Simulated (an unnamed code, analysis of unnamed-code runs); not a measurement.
# An added hole started on O in CrPO4 (Cmcm)

Aim: the energy barrier that a trapped hole meets when it moves from one O atom to another one nearby in CrPO4 (Cmcm). The model is a cell of 96 host atoms.

Program: the unnamed code. Level of theory: plane-wave PAW DFT, PBEsol+U; relaxation of all atoms of a supercell at fixed charge in a uniform background; PAW set soft_1. Results are calculated unless marked as measured.

### Step 1. Starting point

The cell holds 96 atoms: 16 Cr, 16 P and 64 O. Cell: a = 11.205 Å, b = 11.205 Å, c = 11.205 Å, α = 124.9°, β = 91.8°, γ = 113.3°. It derives from CrPO4 (space group Cmcm). Nearest the centre at fractional (0.483, 0.615, 0.494): O67 at 1.40 Å, O54 at 1.40 Å, Cr14 at 1.41 Å, P22 at 2.13 Å, O84 at 2.17 Å, O45 at 2.32 Å, O36 at 2.63 Å, Cr8 at 2.75 Å.

Hubbard terms: Cr d 4.5 eV, O p 5.0 eV. They were chosen, not fitted, to curb self-interaction in the shells named, the trial site's among them. The two sites are O67 and O54. The cell's shortest repeat is 10.4 Å. The host's moments were started antiferromagnetic in the unit cell, high spin.

### Step 2. The cell without the carrier

The neutral cell is relaxed first, from small random displacements, so that bond lengths and moments with the carrier can be set beside those of a relaxed cell without it.

The input, neutral.relax/input.yaml:

```yaml
crystal:
  lattice:
    - [-5.17847984, 7.79716018, 6.16009111]
    - [5.17847984, -7.79716015, 6.16009108]
    - [5.17847984, 7.79716015, -6.16009108]
  atoms:
    - { symbol: Cr, position: [0.0, 0.0, 0.0], spin: 3.0 }
    - { symbol: Cr, position: [0.0, 0.5, 0.5], spin: 3.0 }
    - { symbol: Cr, position: [0.25, 0.25, 0.5], spin: 3.0 }
[... 1 atom line left out ...]
    - { symbol: Cr, position: [0.5, 0.0, 0.5], spin: 3.0 }
[... 2 atom lines left out ...]
    - { symbol: Cr, position: [0.75, 0.75, 0.5], spin: 3.0 }
[... 2 atom lines left out ...]
    - { symbol: Cr, position: [0.25, 0.25, 0.0], spin: -3.0 }
    - { symbol: Cr, position: [0.25, 0.75, 0.5], spin: -3.0 }
    - { symbol: Cr, position: [0.5, 0.0, 0.0], spin: -3.0 }
    - { symbol: Cr, position: [0.5, 0.5, 0.5], spin: -3.0 }
[... 5 atom lines left out ...]
    - { symbol: P, position: [0.299601, 0.625, 0.174601] }
    - { symbol: P, position: [0.549601, 0.375, 0.174601] }
    - { symbol: P, position: [0.549601, 0.875, 0.674601] }
[... 1 atom line left out ...]
    - { symbol: P, position: [0.799601, 0.625, 0.674601] }
    - { symbol: P, position: [0.200399, 0.375, 0.325399] }
[... 1 atom line left out ...]
    - { symbol: P, position: [0.450399, 0.125, 0.325399] }
    - { symbol: P, position: [0.450399, 0.625, 0.825399] }
[... 1 atom line left out ...]
    - { symbol: P, position: [0.700399, 0.875, 0.325399] }
[... 2 atom lines left out ...]
    - { symbol: O, position: [0.139811, 0.251738, 0.141549] }
    - { symbol: O, position: [0.139811, 0.751738, 0.641549] }
[... 1 atom line left out ...]
    - { symbol: O, position: [0.389811, 0.501738, 0.641549] }
[... 2 atom lines left out ...]
    - { symbol: O, position: [0.889811, 0.001738, 0.641549] }
[... 4 atom lines left out ...]
    - { symbol: O, position: [0.360189, 0.748262, 0.358451] }
    - { symbol: O, position: [0.610189, 0.498262, 0.358451] }
    - { symbol: O, position: [0.610189, 0.998262, 0.858451] }
[... 4 atom lines left out ...]
    - { symbol: O, position: [0.360189, 0.001738, 0.611928] }
    - { symbol: O, position: [0.360189, 0.501738, 0.111928] }
    - { symbol: O, position: [0.610189, 0.251738, 0.111928] }
    - { symbol: O, position: [0.610189, 0.751738, 0.611928] }
[... 2 atom lines left out ...]
    - { symbol: O, position: [0.139811, 0.498262, 0.388072] }
[... 1 atom line left out ...]
    - { symbol: O, position: [0.389811, 0.248262, 0.388072] }
    - { symbol: O, position: [0.389811, 0.748262, 0.888072] }
[... 1 atom line left out ...]
    - { symbol: O, position: [0.639811, 0.998262, 0.388072] }
[... 1 atom line left out ...]
    - { symbol: O, position: [0.889811, 0.748262, 0.388072] }
[... 2 atom lines left out ...]
    - { symbol: O, position: [0.355892, 0.479177, 0.376715] }
    - { symbol: O, position: [0.355892, 0.979177, 0.876715] }
    - { symbol: O, position: [0.605892, 0.229177, 0.376715] }
    - { symbol: O, position: [0.605892, 0.729177, 0.876715] }
[... 2 atom lines left out ...]
    - { symbol: O, position: [0.102461, 0.479177, 0.623285] }
[... 3 atom lines left out ...]
    - { symbol: O, position: [0.602461, 0.479177, 0.123285] }
    - { symbol: O, position: [0.602461, 0.979177, 0.623285] }
[... 1 atom line left out ...]
    - { symbol: O, position: [0.852461, 0.729177, 0.623285] }
[... 2 atom lines left out ...]
    - { symbol: O, position: [0.394108, 0.270823, 0.123285] }
    - { symbol: O, position: [0.394108, 0.770823, 0.623285] }
[... 1 atom line left out ...]
    - { symbol: O, position: [0.644108, 0.520823, 0.623285] }
[... 2 atom lines left out ...]
    - { symbol: O, position: [0.147539, 0.270823, 0.376715] }
[... 4 atom lines left out ...]
    - { symbol: O, position: [0.647539, 0.770823, 0.376715] }
    - { symbol: O, position: [0.897539, 0.020823, 0.876715] }
    - { symbol: O, position: [0.897539, 0.520823, 0.376715] }
basis:
  ecutwfc: 420
  xc_grid: 2
hamiltonian:
  xc: pbesol
  hubbard:
    sites: [{ species: Cr, l: d, u_eff: 4.5 }, { species: O, l: p, u_eff: 5.0 }]
    projectors: ortho-atomic
  pseudopotentials: { kind: paw, paw: { folder: soft_1 }, xc_functional: pbe }
kpoints:
  mp_grid: { grid: [1, 1, 1] }
magnetization:
  spin_polarized: true
  initial_magnetization: 0
  spin_locking: { lock_magnetization: hard }
scf:
  occupations: { method: fermi_dirac, width: 0.01 }
  max_iter: 120
  lower_state_search: "off"
output:
  forces: true
relax:
  f_tol: 0.02
  max_steps: 70
  random_displacement: { amplitude: 0.04, seed: 8064 }
checkpoint:
  write: "../neutral.relax.run"
  compress: false
  write_wavefunctions: true
  write_every: 100000
```

Started as:

```sh
> dft run input.yaml --threads 8 --pin off --max-ram 17899MiB --backend cpu --events-out ev --progress --plain --runs-dir out
```

Numbers of over 12 decimals in the logs are rounded to 6 here.

Log:

```text
[... repeated set-up lines and file paths are left out, and long positions are rounded to six places ...]
Engine: dft, aarch64-unknown-linux-gnu
Pseudopotentials: kind: paw
Pseudopotential: Cr, paw, valence charge 14, recommended cutoff 420 eV (normal), soft_1/Cr.paw
Pseudopotential: P, paw, valence charge 5, recommended cutoff 420 eV (normal), soft_1/P.paw
Pseudopotential: O, paw, valence charge 6, recommended cutoff 420 eV (normal), soft_1/O.paw
Functional definition: PBEsol
  exchange = pbesol_x
  correlation = pbesol_c
Crystal: 96 atoms, lattice volume = 994.915 Å³
Basis set: ecut = 420 eV, 19443 PW (Γ), exchange–correlation on 150×150×150 points (8 copies of the dense FFT grid, shifted against one another)
Bands: 440, of which v1, the nominal top of the filled ones, is band 344 counted from 1 (343 counted from 0)
Symmetry: 1 space group operations
k-points: 1
Non-local potential: Cr, projectors of the file, l = 0: 3, l = 1: 2, l = 2: 3, l = 3: 1
Non-local potential: P, projectors of the file, l = 0: 2, l = 1: 2, l = 2: 1
Non-local potential: O, projectors of the file, l = 0: 2, l = 1: 2, l = 2: 1
PAW form: soft (Blöchl's): semilocal exchange-correlation on the pseudo side does not see the compensation charge
PAW frozen core: Cr, regenerated for the run's functional, and the local potential with it (the file was generated under x = pbe(κ = 0.804, μ = 0.219515), c = pbe(β = 0.066725))
PAW frozen core: P, regenerated for the run's functional, and the local potential with it (the file was generated under x = pbe(κ = 0.804, μ = 0.219515), c = pbe(β = 0.066725))
[...]
[... 12 atoms left out ...]
  atom  67  O      0.00022121    -0.00083083     0.00061428
[...]
atom  84  O      0.00006645     0.00078112    -0.00008379
[...]
atom  94  O     -0.00021367    -0.00137893    -0.00022033
[...]
max |Σ_I F_I| component: 9.80e-5 eV/Å
--- Band table (eV) ---
  k-point 0 ↑: bands = ["-66.4539", "-66.4538", "-66.4535", "-66.4534", [... 432 left out ...] "16.9161", "16.9162", "16.9739", "16.9740"]
  k-point 0 ↓: bands = ["-66.4540", "-66.4539", "-66.4536", "-66.4535", [... 432 left out ...] "16.9161", "16.9162", "16.9739", "16.9739"]
Occupation matrices written to <dir>
--- Relaxed structure (5 steps of the walk, 5 accepted, 0 SCFs on fresh bases) ---
  F+E_penalty+E_count = -101206.02094576 eV   max|allowed force component| = 4.122e-3 eV/Å
  atoms:
    - { symbol: Cr, position: [-5.627725995341733e-5, -6.242561885810263e-5, 0.000360] }
    - { symbol: Cr, position: [-5.294050980735645e-5, 0.499926, 0.500354] }
[...]
- { symbol: Cr, position: [0.749951, 0.749932, 0.500365] }
[...]
- { symbol: Cr, position: [0.499950, 0.499932, 0.500369] }
[...]
- { symbol: P, position: [0.550038, 0.874920, 0.675462] }
[...]
- { symbol: P, position: [0.199839, 0.374931, 0.325251] }
[...]
- { symbol: O, position: [0.391524, 0.502149, 0.644190] }
[...]
- { symbol: O, position: [0.608352, 0.497701, 0.356540] }
[...]
- { symbol: O, position: [0.608355, 0.752165, 0.611009] }
    [... 12 atoms left out ...]
    - { symbol: O, position: [0.354008, 0.476099, 0.378253] }
    [... 16 atoms left out ...]
    - { symbol: O, position: [0.395869, 0.773742, 0.622464] }
    [... 9 atoms left out ...]
    - { symbol: O, position: [0.651669, 0.773765, 0.378253] }
    [... 2 atoms left out ...]
[key lines of the parts left out:]
SCF converged after 7 iterations
Magnetization: 0.0000 μB (344.0000 up, 344.0000 down)
Free energy (F): -101206.020946 eV
Fermi energy:    7.278320 (↑ 7.278344, ↓ 7.278296) eV
```

Run time: 75 s. Hardware: 8 threads of Arm Neoverse V2, shared host; peak memory 2.9 GiB; 9.4 min of CPU time.

The largest displacement from an ideal site is 0.041 Å.

(Continued in part 2 of 2.)

[Logs are printed without paths, hosts, clocks, repeated set-up lines and the standing remarks that a program may print on its own settings, such as how far it seeks lower states.]

[Hosts, paths, dates, database ids (printed as entryN), source tags and the programs' standing remarks are cut or masked in the printed files.]
